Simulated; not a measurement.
# P_O in SnO2 (P4_2/mnm), charge +1, part 2 of 2

One charge state (+1) of a substitutional impurity in SnO2 (P4_2/mnm), run in a cell of 72 host atoms with 1 O taken out and 1 P put in.

Plane-wave PAW DFT, r2SCAN; relaxation and single points of a defect supercell at fixed charge in a uniform background.

So far: The structure; Relaxation, r2SCAN.

### 3. Single point

Level of this step: plane-wave PAW DFT, r2SCAN; single point of a charged defect supercell on the structure relaxed with r2SCAN; PAW set soft_1.

Defect states can disperse in a cell of this size, so the energy is taken again at a 2×2×2 shifted mesh, on the relaxed structure. This run also reports how far each state near the gap is spread, and the spin density at the nuclei.

The sampling is now a 2×2×2 shifted mesh.

Contents of qp1_M2.point/input.yaml:

```yaml
crystal:
  checkpoint: "../qp1_M2.relax.run"
  host: checkpoint
total_charge: 1
basis:
  ecutwfc: 500
  xc_grid: 2
hamiltonian:
  xc: r2scan
  pseudopotentials: { kind: paw, paw: { folder: soft_1 } }
kpoints:
  mp_grid: { grid: [2, 2, 2], shift: [0.5, 0.5, 0.5] }
magnetization:
  spin_polarized: true
  initial_magnetization: 2
  spin_locking: { lock_magnetization: hard }
scf:
  occupations: { method: fermi_dirac, width: 0.01 }
  max_iter: 60
output:
  forces: true
  eigenvalues: true
  charged_corrections:
    epsilon: [4.6, 4.6, 4.91]
    static_epsilon: [13.48, 13.48, 10.42]
    defect_position: [0.402971, 0.597029, 0.5]
  eigenstates: { localisation: true }
  populations: true
  efg: {}
checkpoint:
  read: "../qp1_M2.relax.run"
  write: "../qp1_M2.point.run"
  compress: false
  write_wavefunctions: false
  write_every: 100000
```

The run is started by

```console
> dft run input.yaml --threads 4 --pin off --max-ram 15073MiB --backend cpu --events-out ev --progress --plain --runs-dir out
```

Numbers of over 12 decimals in the logs are rounded to 6 here.

The program printed:

```text
[...]
crystal.checkpoint: the structure is that of <dir>, a `relax` run, at its step 12: its result, under r2scan at a charge of 1 e; 72 atoms read, 0 with a starting moment; crystal.structure_sha256 for this input is
Sn: output.efg is read without spin–orbit coupling, which moves field gradients at and beside such atoms by some per cent and up to a factor of two; PAW files take it under magnetization.noncollinear and magnetization.spin_orbit
[...]
Crystal: 72 atoms, lattice volume = 869.415 Å³
Basis set: ecut = 500 eV, 22119 PW (Γ), exchange–correlation on 144×144×144 points (8 copies of the dense FFT grid, shifted against one another)
Bands: 384, of which v1, the nominal top of the filled ones, is band 311 counted from 1 (310 counted from 0)
Symmetry: 1 space group operations
[...]
k-points: 4 of 8 (time reversal used)
[...]
Stability of the state it starts from, as read at its close in the collinear treatment: not read, because the mixer in use, unlike msr1, does not test its closes by its own steps (another_mixer); its run was given moments
Starting moments: Σ|m| = 2 μB on 72 of 72 sites; this step starts from the density that it was given
[...]
SCF iter   7: F=-172426.899639 eV  HF=-172426.899639 eV  |F-HF|=2.58e-8  |Δ(HF+E_count)|=   9.09e-8  Δρ=1.88e-6 (↑1.88e-6 ↓1.80e-6)  dr2=8.46e-8  dr2_τ=1.06e-9  dr2_m=1.08e-9  M=2.000 μB ∫|m|=2.180 μB  ethr=1.61e-11  ⟨swp⟩=9.2  Hψ=12380  notcnv=0
SCF 1 converged in 7 iterations: F = -172426.899639 eV  dr2 = 8.46e-8
[...]
this state was not tested for a lower state beside it, because the mixer in use, unlike msr1, does not test its closes by its own steps (another_mixer; see scf.mixing.algorithm and scf.lower_state_search)
SCF converged after 7 iterations
Magnetization: 2.0000 μB (312.0000 up, 310.0000 down)
Absolute magnetization: 2.1860 μB (∫|ρ↑−ρ↓|, with the PAW one-centre terms)
[...]
Per-site moments (μB) at R_I (Å): [(0.00017112, 0.841557), (3.851977699806441e-5, 0.839755), (-0.0011462, 0.850406), [... 69 left out ...]
Free energy (F): -172426.899639 eV
[...]
Internal energy: -172426.899639 eV  (E = F + TS)
E sigma→0 (E₀):  -172426.899639 eV
Fermi energy:    10.139950 (↑ 10.925626, ↓ 10.114550) eV
[...]
--- Forces (eV/Å), atoms counted from 1 ---
  atom   1  Sn     0.00385230    -0.00207468    -0.01375535
  atom   2  Sn    -0.00110062    -0.00009288    -0.00319965
  [... 15 atoms left out ...]
  atom  18  O     -0.00913216     0.00395745    -0.00855296
  [... 6 atoms left out ...]
  atom  25  Sn     0.00865436    -0.00958004     0.00629209
  [... 2 atoms left out ...]
  atom  28  P      0.00430792    -0.00470475     0.03720554
  atom  29  O     -0.01459479     0.00464433    -0.01929371
  atom  30  O     -0.00599992     0.00465299    -0.00586352
  [... 14 atoms left out ...]
  atom  45  O      0.00550528    -0.00578228     0.00128713
  [... 16 atoms left out ...]
  atom  62  Sn     0.02035884    -0.00271988     0.00009303
  [... 2 atoms left out ...]
  atom  65  O      0.00300862     0.00468524    -0.00121933
  [... 2 atoms left out ...]
  atom  68  Sn    -0.00828788    -0.01125789    -0.00237243
  [... 2 atoms left out ...]
  atom  71  O      0.00279502     0.00410175    -0.00244260
  [... 1 atom left out ...]
  max |Σ_I F_I| component: 1.87e-3 eV/Å
--- PAW observables at the nuclei: V_zz in 10²¹ V/m², potentials from the cell's mean, atoms counted from 1 ---
  [... 34 lines on atoms farther from the defect left out ...]
  atom  18  O  V_zz =    -9.239593   η = 0.2162   by run symmetry: allowed
            electrostatic potential = -626.964056 V   contact ρ = 2156.571459 e/Å³   contact ρ_s (e/Å³): all electrons +0.630578, valence +0.863896
  [... 12 lines on atoms farther from the defect left out ...]
  atom  25  Sn V_zz =   -18.889743   η = 0.5458   by run symmetry: allowed
[...]
atom  28  P  V_zz =   -11.900717   η = 0.2955   by run symmetry: allowed
[...]
atom  29  O  V_zz =    -5.502388   η = 0.5073   by run symmetry: allowed
[...]
atom  30  O  V_zz =    -9.779605   η = 0.0557   by run symmetry: allowed
[...]
atom  45  O  V_zz =   -10.839400   η = 0.2299   by run symmetry: allowed
[...]
atom  62  Sn V_zz =   -13.291399   η = 0.2523   by run symmetry: allowed
[...]
atom  65  O  V_zz =   -10.236408   η = 0.1630   by run symmetry: allowed
[...]
atom  68  Sn V_zz =    -6.179328   η = 0.8475   by run symmetry: allowed
[...]
atom  71  O  V_zz =   -10.392111   η = 0.2581   by run symmetry: allowed
[...]
F Makov-Payne    = n/a  (the rows are of the electrons' constant alone; dft place-levels tells what screens the charge)
[...]
--- Band table (eV; the first three rows and the last of 8) ---
[...]
[... further k-points left out ...]
--- Löwdin populations: 72 sites ---
  site symbol       q [e]    m [muB]
     0     Sn     12.1362    -0.0008
     1     Sn     12.1241    -0.0000
  [... 15 atoms left out ...]
    17      O      6.8262     0.1427
  [... 6 atoms left out ...]
    24     Sn     12.2997    -0.0033
  [... 2 atoms left out ...]
    27      P      4.9332     1.1709
    28      O      6.8145     0.1589
    29      O      6.8491     0.0405
  [... 14 atoms left out ...]
    44      O      6.8469     0.0409
  [... 16 atoms left out ...]
    61     Sn     12.3002     0.0091
  [... 2 atoms left out ...]
    64      O      6.8583     0.0199
  [... 2 atoms left out ...]
    67     Sn     12.2724     0.0625
  [... 2 atoms left out ...]
    70      O      6.8534     0.0348
  [... 1 atom left out ...]
  spilling = 0.005097 (of n_electrons = 622.000000)
```

Run time: 3.8 min. Hardware: 4 threads of Intel Xeon Platinum 8559C (Emerald Rapids), shared host; peak memory 8.1 GiB.

Under r2SCAN at a 2×2×2 shifted mesh the largest force component on this structure is 0.04 eV/Å.

From eigenstates.tsv, first k-point; energies on the run's zero. The participation number counts the atoms that a state is spread over, of 72; bands count from 0.

```
spin  band  energy (eV)  occupation  participation  largest share on  share
down   304        8.494        1.00           37.6               O47   0.06
down   305        8.570        1.00           35.0                O3   0.06
down   306        8.583        1.00           31.9               O70   0.06
down   307        8.624        1.00           33.9               O41   0.06
down   308        8.906        1.00           42.5               O16   0.04
down   309        9.724        1.00            7.9               P28   0.27
down   310       10.528        0.00            6.1               P28   0.35
down   311       11.316        0.00            4.5               P28   0.45
down   312       12.194        0.00           52.0               P28   0.08
down   313       13.616        0.00           63.2              Sn38   0.03
down   314       13.667        0.00           64.4               Sn8   0.03
  up   306        8.565        1.00           32.2               O59   0.05
  up   307        8.599        1.00           31.2               O41   0.07
  up   308        8.867        1.00           41.9               O69   0.04
  up   309        9.427        1.00            7.2               P28   0.33
  up   310        9.485        1.00            8.6               P28   0.26
  up   311        9.755        1.00            4.3               P28   0.45
  up   312       12.081        0.00           68.8               Sn7   0.02
  up   313       13.572        0.00           66.4               Sn7   0.03
  up   314       13.614        0.00           66.3              Sn20   0.03
  up   315       13.769        0.00           67.2              Sn61   0.03
  up   316       14.261        0.00           58.8              Sn25   0.03
```

Under r2SCAN at the first k-point of a 2×2×2 shifted mesh, the highest filled state is spin up, spread over 4 of 72 atoms, and the lowest empty one, 0.77 eV above it, is spin down, spread over 6 of 72 atoms.

Valence electrons by atom (Löwdin), nearest atoms first, with the excess over far atoms of the same element, which can also hold differences between inequivalent host sites (the log counts sites from 0):

```
atom  distance from the centre (Å)  electrons  excess
 P28                          0.72      4.933       -
Sn68                          2.24     12.272   0.145
Sn62                          2.26     12.300   0.173
Sn25                          2.38     12.300   0.172
 O45                          2.67      6.847  -0.013
 O71                          2.91      6.853  -0.006
 O65                          2.92      6.858  -0.001
 O30                          2.95      6.849  -0.010
```

The largest moments in the atoms' spheres: P28 0.64, O29 0.14, O18 0.13, O9 0.10, O12 0.06, O30 0.04 μB.

Isotropic hyperfine couplings from the contact spin densities (Fermi contact term with core polarisation, no dipolar part), the largest:

```
atom  isotope  distance from the centre (Å)  contact spin density (e/Å³)  A (MHz)
 P28      31P                          0.72                         4.97    667.4
Sn68    119Sn                          2.24                         4.28   -531.7
Sn62    119Sn                          2.26                        0.920   -114.2
Sn25    119Sn                          2.38                        0.684    -84.9
Sn26    119Sn                          4.26                       -0.319     39.6
 Sn7    119Sn                          3.67                       -0.317     39.4
Sn19    119Sn                          3.78                       -0.277     34.5
 O18      17O                          2.96                        0.631    -28.3
 O29      17O                          2.95                        0.503    -22.6
Sn67    119Sn                          4.85                        0.180    -22.4
```

From the caveats of place-levels on the r2SCAN run of this state at a 2×2×2 shifted mesh, each cut to its opening words:

- charge +1 (2 μB): its displacements don't fall off away from the defect: farther atoms stand 0.049 Å off the host's places
- charge +1 (2 μB): flagged: stability check not made

### 4. What came out

| Item | Value |
| --- | --- |
| charge | +1 |
| total moment | 2.00 μB, locked in the input |
| energy over the lowest state of this charge, uncorrected | 1.18 eV |
| energy gained in the first finished relaxation of this state as set up | 6.76 eV, from the randomly displaced start |
| largest displacement from the ideal sites | 0.73 Å |
| neighbours of P28 | Sn 2.35, Sn 2.43, O 2.52, Sn 2.54, O 2.64, O 2.68, O 2.69 Å |
| correction by place-levels, image charge and alignment (r2SCAN) | 0.33 eV |
| move of P28 off its site | 0.73 Å |
| highest filled state at the first k-point | spin up, spread over 4 of 72 atoms |
| lowest empty state at the first k-point | 0.77 eV above it, spin down, spread over 6 of 72 atoms |
| largest moment in an atom's sphere | 0.64 μB on P28 |
| largest contact hyperfine coupling | 667 MHz (31P, P28) |

What this shows: At charge +1 the cell relaxes by 6.76 eV from its start (a figure that depends in part on that start) in its first finished relaxation; after the last one (r2SCAN) atoms stand up to 0.73 Å from the ideal sites; at the first k-point the highest filled state is spread over 4 of 72 atoms and the lowest empty one lies 0.77 eV above it. place-levels (r2SCAN) holds charge +1 at 0 μB (lowest) and 2 μB (1.21 eV over the lowest), and puts (+1/0) at 1.89 eV above the valence top, with a gap of 1.80 eV. Another run of this charge, with another spin or start, lies 1.18 eV lower under r2SCAN at a 2×2×2 shifted mesh, so this is not the ground state. The energy fell by 6.763 eV from the randomly displaced start; against the sites as typed, P28 ends farthest off, by 0.73 Å, once the mean shift is taken out. P28 ends 0.72 Å from where it was put, so the defect's name tells the start alone. What this leaves open: r2SCAN makes the gap too small and tends to spread out bound carriers; spin–orbit coupling, which can matter with heavy atoms, is left out.

[Logs are printed without paths, hosts, clocks, repeated set-up lines and the standing remarks that a program may print on its own settings, such as how far it seeks lower states.]

[Hosts, paths, dates, database ids (printed as entryN), source tags and the programs' standing remarks are cut or masked in the printed files.]

[A defect's name tells the site on which it was built; relaxed atoms can leave that site.]

[For some hosts the program warned that the k-mesh of the response run may be too coarse for force constants and the static dielectric constant; such warnings are not shown here.]
